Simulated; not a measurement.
**Bi2Te3 (Tellurobismuthite): G0W0 levels on several kinds of atomic data**

Aim: G0W0 levels of Bi2Te3 (Tellurobismuthite) at Γ with PAW set soft_1, hard PAW and norm-conserving data.

Calculated with an electronic-structure code; G0W0 on PBE, plane waves, several kinds of atomic data.

**1. The structure**

It takes space group R-3m (No. 166, trigonal). The conventional cell has a = 4.386 Å, b = 4.386 Å, c = 30.497 Å, α = 90.00°, β = 90.00°, γ = 120.00°. Nearest to Bi lie 6 Te at 3.07 to 3.25 Å. Te has 6 Bi at 3.25 Å nearest. Nearest to Te lie 3 Bi at 3.07 Å. Farther neighbours and most contacts between anions are not listed.

The cell and positions come from the Crystallography Open Database and are kept as given unless a step says otherwise. Spin-orbit coupling is left out unless a step names it.

**2. PAW set soft_1 data**

G0W0 replaces the xc potential by the self-energy, built once from these orbitals. Only a window of levels is corrected, while the sums run over the empty bands that the input names. This step takes PAW set soft_1 files.

This step: G0W0 on PBE, plane waves, PAW; PAW set soft_1.

File input.yaml:

```yaml
crystal:
  lattice:
    - [2.193, 1.2661291403, 10.1656666667]
    - [-2.193, 1.2661291403, 10.1656666667]
    - [0.0, -2.5322582807, 10.1656666667]
  atoms:
    - { symbol: Bi, position: [0.4, 0.4, 0.4] }
    - { symbol: Bi, position: [0.6, 0.6, 0.6] }
    - { symbol: Te, position: [0.0, 0.0, 0.0] }
    - { symbol: Te, position: [0.2095, 0.2095, 0.2095] }
    - { symbol: Te, position: [0.7905, 0.7905, 0.7905] }
kpoints:
  mp_grid: { grid: [4, 4, 4] }
hamiltonian:
  xc: pbe
  pseudopotentials: { kind: paw, paw: { folder: soft_1 } }
scf:
  occupations: { method: fixed }
gw:
  n_empty_bands: 706
  ecut_chi: 150.0
  qp_bands: [v6, c3]
  qp_kpoints: [[0, 0, 0]]
  screening: { model: contour_deformation }
```

Run with:

```console
> dft run input.yaml --threads 3 --pin off --max-ram 92160MiB --backend cuda --events-out ev --progress --plain --runs-dir out --devices 1 --max-vram 13GiB
```

Numbers of over 12 decimals in the logs are rounded to 6 here.

Log:

```text
GPUs: using 1 of 1 available (devices: 1).
Engine: dft, x86_64-unknown-linux-gnu
Pseudopotentials: kind: paw
Pseudopotential: Bi, paw, valence charge 15, recommended cutoff 420 eV (normal), soft_1/Bi.paw
Pseudopotential: Te, paw, valence charge 16, recommended cutoff 420 eV (normal), soft_1/Te.paw
Functional definition: PBE
  parameter kappa = 0.804
  parameter beta = 0.066725
  exchange = pbe_x(kappa = kappa, mu = beta*pi^2/3)
  correlation = pbe_c(beta = beta)
device memory: the entry about to start is reckoned to put 4.8 GiB on a device that reports 25.3 GiB free (of which the cap on the GPU budget leaves the run 13.0 GiB)
GPU FFT provider: cuFFT
GPU libraries: cuBLAS 13.8.2, cuFFT 12.4.0, cuSOLVER 12.3.4
Crystal: 5 atoms, lattice volume = 169.357 Å³
Basis set: ecut = 420 eV, 3345 PW (Γ)
Bands: 47, of which v1, the nominal top of the filled ones, is band 39 counted from 1 (38 counted from 0)
Symmetry: 12 space group operations
Space group: R-3m (ITA 166), of the structure as read, at distance tolerance 5.5e-5 Å
k-points: 13 of 64
Non-local potential: Bi, projectors of the file, l = 0: 2, l = 1: 2, l = 2: 2, l = 3: 1
Non-local potential: Te, projectors of the file, l = 0: 2, l = 1: 2, l = 2: 2, l = 3: 1
PAW form: soft (Blöchl's): semilocal exchange-correlation on the pseudo side does not see the compensation charge
PAW one-centre angular grid: Bi, 590 points (default); XC on 64 Gauss nodes
PAW one-centre angular grid: Te, 590 points (default); XC on 64 Gauss nodes
Initial density: superposition of atomic densities (chi_scale 0.1, normalization cell, long waves kept (reshape's long-wave potential 0.06 eV rms))
Initial wavefunctions: pseudopotential atomic-orbital guess
GPU buffer pool allocated for 373248 grid points (all kernels)
GPU transforms: local potential and band sums: pruned to the plane-wave sphere, on 72×72×72
Functional: x = pbe(κ = 0.804, μ = 0.219515), c = pbe(β = 0.066725)
SCF iter   1: F=—  HF=-45739.874483 eV  |F-HF|=—  |Δ(HF+E_count)|=         —  Δρ=1.54e-2  dr2=6.64e-1  ethr=3.10e-3  ⟨swp⟩=5.0  Hψ=2043  notcnv=0  defer=69
preconditioner: auto → Resta (q_TF=auto, 2.398 Å⁻¹)  ε∞=4.2  [insulator: Δε(μ)=0.339 eV  Ē_g=8.486 eV  n_scr=42 (ndim 8)  ℏωp=15.1 eV  f_vac=0.006  ε∞_Penn≈4.2]
SCF iter   2: F=—  HF=-45739.777419 eV  |F-HF|=—  |Δ(HF+E_count)|=   9.71e-2  Δρ=8.41e-3  dr2=1.54e-1  ethr=8.52e-4  ⟨swp⟩=2.5  Hψ=755  notcnv=0  defer=73
SCF iter   3: F=—  HF=-45739.766654 eV  |F-HF|=—  |Δ(HF+E_count)|=   1.08e-2  Δρ=1.92e-3  dr2=9.87e-3  ethr=1.97e-4  ⟨swp⟩=3.0  Hψ=768  notcnv=0  defer=75
SCF iter   4: F=—  HF=-45739.768876 eV  |F-HF|=—  |Δ(HF+E_count)|=   2.22e-3  Δρ=8.87e-4  dr2=9.97e-3  ethr=1.27e-5  ⟨swp⟩=3.0  Hψ=976  notcnv=0  defer=75
SCF iter   5: F=—  HF=-45739.768169 eV  |F-HF|=—  |Δ(HF+E_count)|=   7.07e-4  Δρ=2.18e-4  dr2=1.45e-4  ethr=1.27e-5  ⟨swp⟩=3.0  Hψ=683  notcnv=0  defer=75
SCF iter   6: F=—  HF=-45739.768268 eV  |F-HF|=—  |Δ(HF+E_count)|=   9.95e-5  Δρ=8.25e-5  dr2=1.84e-5  ethr=1.86e-7  ⟨swp⟩=2.0  Hψ=720  notcnv=0  defer=75
SCF iter   7: F=—  HF=-45739.768293 eV  |F-HF|=—  |Δ(HF+E_count)|=   2.47e-5  Δρ=2.06e-5  dr2=9.90e-7  ethr=2.35e-8  ⟨swp⟩=2.0  Hψ=793  notcnv=0  defer=55
SCF iter   8: F=-45739.768295 eV  HF=-45739.768295 eV  |F-HF|=7.74e-8  |Δ(HF+E_count)|=   1.69e-6  Δρ=5.78e-6  dr2=7.98e-8  ethr=1.28e-10  ⟨swp⟩=12.1  Hψ=3287  notcnv=0
SCF 1 converged in 8 iterations: F = -45739.768295 eV  dr2 = 7.98e-8
[...]
device memory: the entry about to start is reckoned to put 5.8 GiB (of the 5.9 GiB reckoned in all, the device holds 0.1 GiB already) on a device that reports 39.2 GiB free (of which the cap on the GPU budget leaves the run 13.0 GiB)
NSCF: frozen V_eff on 13 k-points
[...]
device memory: the entry about to start is reckoned to put 6.5 GiB on a device that reports 39.2 GiB free (of which the cap on the GPU budget leaves the run 13.0 GiB)
NSCF: frozen V_eff on 13 k-points
G₀W₀ screening: q 1/13
[... further progress lines ...]
device memory: the entry about to start is reckoned to put 1.4 GiB on a device that reports 45.1 GiB free (of which the cap on the GPU budget leaves the run 13.0 GiB)
NSCF: frozen V_eff on 1 k-points
device memory: the entry about to start is reckoned to put 1.4 GiB on a device that reports 44.8 GiB free (of which the cap on the GPU budget leaves the run 13.0 GiB)
NSCF: frozen V_eff on 1 k-points
device memory: the entry about to start is reckoned to put 1.4 GiB on a device that reports 43.6 GiB free (of which the cap on the GPU budget leaves the run 13.0 GiB)
NSCF: frozen V_eff on 1 k-points
SCF converged after 8 iterations
Free energy (F): -45739.768295 eV
Harris-Foulkes:  -45739.768295 eV  (|F-HF|=7.74e-8)
Internal energy: -45739.768295 eV  (E = F + TS)
E sigma→0 (E₀):  -45739.768295 eV
Fermi energy:    9.316916 eV
--- Per-component energies (eV) ---
  E_band       = -990.747338
  E_kinetic    = 1020.882691
  E_local      = -7563.862564  (includes V_loc(G=0)·N_el)
  E_nonlocal   = 1014.231012
  E_hartree    = 3438.810607
  E_xc         = -671.627250
  E_vxc        = -568.814340  (∫ρ·V_xc dr)
  E_paw        = -35336.179786  (= ΣΔE_a)
  E_vpaw       = -1770.800430  (= ΣTr[D̂ρ^β])
  E_aug_tail   = 0.000666  (compensation charges beyond the density's cutoff)
  E_ewald      = -7642.023672
  E_smearing   = -0.000000  (= −TS)
  E_closure    = -0.000000  (closes the sum)
  Σ components = -45739.768295   (vs F -45739.768295, Δ=0.00e0)
--- Band table (eV; the first three rows and the last of 13) ---
  k-point 0: bands = [... 35 lower, 7.6126, 8.4550, 8.4550, 9.3169, 9.6167, 9.9727, 9.9727, 11.2924, ... 4 higher]
  k-point 1: bands = [... 35 lower, 7.2963, 8.3398, 8.4425, 8.7022, 10.3398, 10.7489, 10.7844, 11.8358, ... 4 higher]
  k-point 2: bands = [... 35 lower, 6.4119, 6.9060, 8.4054, 8.8091, 9.8993, 10.3783, 12.0689, 12.1063, ... 4 higher]
  k-point 12: bands = [... 35 lower, 7.9080, 8.1646, 8.1646, 8.8790, 10.1642, 10.4551, 10.4551, 10.9663, ... 4 higher]
--- G₀W₀: contour deformation, 8 samples at zero and on the imaginary axis and 1 off it, 64 q-points, 706 empty bands' worth ---
  eigenvalues of the whole cell's RPA ε∞ on this k-mesh (on a slab, of 1 + 4πα/V) = 47.1941, 47.1941, 53.8237; static W/v taken at q = 0 is 0.022348
  bands read: the sum over 745 bands ends inside a degenerate multiplet in 3 slots, whose members it reads at an even weight; the widest, k=0: bands 745 to 746 (counted from 1) at 1/2 each
    ik  band        ε_KS         Σx   Σc(E_QP)       V_xc       Z   E_QP_lin       E_QP  E_QP is
     0    34      7.5887   -15.4567     1.5355   -13.4943  0.7241     7.1511     7.1619  root
     0    35      7.6126   -15.5182     1.5065   -13.5868  0.7168     7.1765     7.1877  root
     0    36      7.6126   -15.5182     1.5065   -13.5868  0.7168     7.1765     7.1877  root
     0    37      8.4550   -15.3287     1.0069   -13.8791  0.7387     8.0014     8.0122  root
     0    38      8.4550   -15.3287     1.0069   -13.8791  0.7387     8.0014     8.0122  root
     0    39      9.3169   -14.6089    -0.0838   -14.3351  0.7524     8.9517     8.9593  root
     0    40      9.6167   -10.0407    -2.9558   -12.8400  0.7702     9.4603     9.4602  root
     0    41      9.9727   -10.0287    -3.0182   -12.8814  0.7589     9.8075     9.8072  root
     0    42      9.9727   -10.0287    -3.0182   -12.8814  0.7589     9.8075     9.8072  root
```

Run time: 1.8 min. Hardware: 1 × NVIDIA H100 80GB HBM3 (shared by 6 runs) with 3 threads of AMD EPYC 7R13 (Zen 3), shared host; peak memory 2 GiB; 3.1 min of CPU time.

Reading the cycles: dr2 is the Hartree energy of the density residual (eV), the measure of convergence; HF is the Harris–Foulkes estimate of the energy, which meets the free energy F at convergence.

Numbers from this step:

- bands summed: 745
- RPA ε∞ on this mesh (eigenvalues): 47.19, 47.19, 53.82
- plane waves in the screening matrix: 729
- q-points in the mesh: 64
- least direct G0W0 gap on the computed points: 0.5008 eV

**3. Hard PAW data**

This step: G0W0 on PBE, plane waves, PAW.

input.yaml, as its differences from that of step 2:

```diff
@@ -15,3 +15,3 @@
   xc: pbe
-  pseudopotentials: { kind: paw, paw: { folder: soft_1 } }
+  pseudopotentials: { kind: paw, source: dft }
 scf:
```

Log:

```text
GPUs: using 1 of 1 available (devices: 1).
[...]
GPU FFT provider: cuFFT
GPU libraries: cuBLAS 13.8.2, cuFFT 12.4.0, cuSOLVER 12.3.4
Crystal: 5 atoms, lattice volume = 169.357 Å³
Basis set: ecut = 640 eV, 6203 PW (Γ)
Bands: 57, of which v1, the nominal top of the filled ones, is band 47 counted from 1 (46 counted from 0)
[... 1 set-up line left out ...]
[...]
k-points: 13 of 64
[...]
GPU buffer pool allocated for 729000 grid points (all kernels)
[...]
SCF iter   1: F=—  HF=-53095.333424 eV  |F-HF|=—  |Δ(HF+E_count)|=         —  Δρ=1.54e-2  dr2=5.99e-1  ethr=3.10e-3  ⟨swp⟩=5.0  Hψ=2241  notcnv=0  defer=93
[...]
SCF iter   9: F=-53095.231467 eV  HF=-53095.231467 eV  |F-HF|=2.47e-10  |Δ(HF+E_count)|=   2.39e-7  Δρ=3.08e-6  dr2=1.78e-8  ethr=1.06e-10  ⟨swp⟩=14.1  Hψ=3780  notcnv=0
SCF 1 converged in 9 iterations: F = -53095.231467 eV  dr2 = 1.78e-8
[...]
NSCF: frozen V_eff on 13 k-points
[...]
G₀W₀ screening: q 1/13
[... further progress lines ...]
[...]
SCF converged after 9 iterations
Free energy (F): -53095.231467 eV
[...]
Internal energy: -53095.231467 eV  (E = F + TS)
E sigma→0 (E₀):  -53095.231467 eV
Fermi energy:    10.297656 eV
[...]
--- Band table (eV; the first three rows and the last of 13) ---
  k-point 0: bands = [... 43 lower, 8.5924, 9.4343, 9.4343, 10.2977, 10.5973, 10.9542, 10.9542, 12.2725, ... 6 higher]
  k-point 1: bands = [... 43 lower, 8.2766, 9.3193, 9.4224, 9.6828, 11.3205, 11.7305, 11.7657, 12.8167, ... 6 higher]
  k-point 2: bands = [... 43 lower, 7.3914, 7.8856, 9.3847, 9.7894, 10.8802, 11.3598, 13.0497, 13.0857, ... 6 higher]
  k-point 12: bands = [... 43 lower, 8.8880, 9.1440, 9.1440, 9.8598, 11.1444, 11.4361, 11.4361, 11.9476, ... 6 higher]
[...]
0    42      8.5684   -15.4532     1.5151   -13.4892  0.7241     8.1072     8.1196  root
     0    43      8.5924   -15.5140     1.4878   -13.5813  0.7163     8.1347     8.1476  root
     0    44      8.5924   -15.5140     1.4878   -13.5813  0.7163     8.1347     8.1476  root
     0    45      9.4343   -15.3225     0.9897   -13.8700  0.7389     8.9591     8.9715  root
     0    46      9.4343   -15.3225     0.9897   -13.8700  0.7389     8.9591     8.9715  root
     0    47     10.2977   -14.6037    -0.0857   -14.3278  0.7524     9.9294     9.9361  root
     0    48     10.5973   -10.0369    -2.9726   -12.8343  0.7702    10.4223    10.4221  root
     0    49     10.9542   -10.0193    -3.0398   -12.8700  0.7588    10.7655    10.7651  root
     0    50     10.9542   -10.0193    -3.0398   -12.8700  0.7588    10.7655    10.7651  root
```

Wall time 1.8 min (1 × NVIDIA H100 80GB HBM3 (shared by 6 runs) with 3 threads); peak memory 2.7 GiB.

Numbers from this step:

- bands summed: 753
- RPA ε∞ on this mesh (eigenvalues): 47.12, 47.12, 53.78
- plane waves in the screening matrix: 729
- q-points in the mesh: 64
- least direct G0W0 gap on the computed points: 0.4860 eV

**4. Norm-conserving data**

This step: G0W0 on PBE, plane waves, norm-conserving pseudopotentials.

input.yaml, as its differences from that of step 3:

```diff
@@ -15,3 +15,3 @@
   xc: pbe
-  pseudopotentials: { kind: paw, source: dft }
+  pseudopotentials: { kind: nc }
 scf:
```

Log:

```text
GPUs: using 1 of 1 available (devices: 1).
[...]
GPU FFT provider: cuFFT
GPU libraries: cuBLAS 13.8.2, cuFFT 12.4.0, cuSOLVER 12.3.4
Crystal: 5 atoms, lattice volume = 169.357 Å³
Basis set: ecut = 1120 eV, 14359 PW (Γ)
Bands: 47, of which v1, the nominal top of the filled ones, is band 39 counted from 1 (38 counted from 0)
[... 1 set-up line left out ...]
[...]
k-points: 13 of 64
[...]
0    37      8.6781   -15.3138     1.0161   -13.8701  0.7383     8.2406     8.2507  root
     0    38      8.6781   -15.3138     1.0161   -13.8701  0.7383     8.2406     8.2507  root
     0    39      9.5425   -14.5873    -0.0688   -14.3305  0.7524     9.2103     9.2169  root
     0    40      9.8324   -10.0560    -2.9412   -12.8510  0.7703     9.6863     9.6862  root
     0    41     10.1900   -10.0269    -3.0080   -12.8813  0.7588    10.0367    10.0365  root
     0    42     10.1900   -10.0269    -3.0080   -12.8813  0.7588    10.0367    10.0365  root
[key lines of the parts left out:]
SCF converged after 8 iterations
Free energy (F): -13007.051603 eV
Fermi energy:    9.542479 eV
```

It took 2 min on 1 × NVIDIA H100 80GB HBM3 (shared by 6 runs) with 3 threads; peak memory 4.2 GiB; 3.7 min of CPU time.

Numbers from this step:

```
bands summed                                 : 745
RPA ε∞ on this mesh (eigenvalues)            : 47.93, 47.93, 56.17
plane waves in the screening matrix          : 729
least direct G0W0 gap on the computed points : 0.4693 eV
```

**5. The levels at Γ**

PBE levels at Γ, in eV from the top filled level at Γ, which need not be the valence top:

```tsv
band	PAW set soft_1	hard PAW	norm-conserving
v6	-1.728	-1.729	-1.733
v5	-1.704	-1.705	-1.708
v4	-1.704	-1.705	-1.708
v3	-0.862	-0.863	-0.864
v2	-0.862	-0.863	-0.864
v1	0.000	0.000	0.000
c1	0.300	0.300	0.290
c2	0.656	0.656	0.647
c3	0.656	0.656	0.647
```

G0W0 levels at Γ, in eV from the top filled level at Γ, which need not be the valence top:

```tsv
band	PAW set soft_1	hard PAW	norm-conserving
v6	-1.797	-1.816	-1.817
v5	-1.772	-1.788	-1.790
v4	-1.772	-1.788	-1.790
v3	-0.947	-0.965	-0.966
v2	-0.947	-0.965	-0.966
v1	0.000	0.000	0.000
c1	0.501	0.486	0.469
c2	0.848	0.829	0.820
c3	0.848	0.829	0.820
```

Times are wall times on 1 × NVIDIA H100 80GB HBM3 (shared by 6 runs) with 3 threads of AMD EPYC 7R13 (Zen 3), shared host, good to a factor of about two.

```tsv
data	cutoff (eV)	plane waves	electrons	time	host memory (GiB)
PAW set soft_1	420	3345	78.0	1.8 min	2.0
hard PAW	640	6203	94.0	1.8 min	2.7
norm-conserving	1120	14359	78.0	2 min	4.2
```

**6. What came out**

| Property | Result |
| --- | --- |
| PAW set soft_1 | direct gap at Γ 0.50 eV (start 0.30 eV) |
| hard PAW | direct gap at Γ 0.49 eV (start 0.30 eV) |
| norm-conserving | direct gap at Γ 0.47 eV (start 0.29 eV) |
| settings | 4×4×4 mesh, 706 empty bands, screening to 150 eV |

Against the hard PAW run, the direct G0W0 gap at Γ differs by +0.01 eV (PAW set soft_1) and −0.02 eV (norm-conserving), and the starting gap by +0.0002 and −0.01 eV. The largest difference in any level is +0.02 eV, for v6 on PAW set soft_1 data. All runs share mesh, empty bands and screening cutoff, which are modest; harder data converge more slowly in bands, so part of the differences is basis error. Where an edge is built on 6p states of lead, bismuth or thallium, scalar-relativistic gaps usually stand too wide, by a few tenths to over one eV. The RPA ε∞ on this mesh reaches over 25; with a narrow direct gap a coarse mesh can overstate it, and the correction is then too small. The many-body steps are scalar-relativistic: spin-orbit coupling is not in them.

[Paths, hosts, dates, memory and timing lines, banners, echoed tables and standing remarks are left out of the program output.]

[Logs are printed without paths, hosts, clocks, repeated set-up lines and the standing remarks that a program may print on its own settings, such as how far it seeks lower states.]

[Runs of the session that timed out or met a known fault of the program may be left out.]

[Cells called generated may have been cut or substituted from an entry of the Crystallography Open Database or the Materials Project.]

[Hosts, paths, dates, database ids (printed as entryN), source tags and the programs' standing remarks are cut or masked in the printed files.]
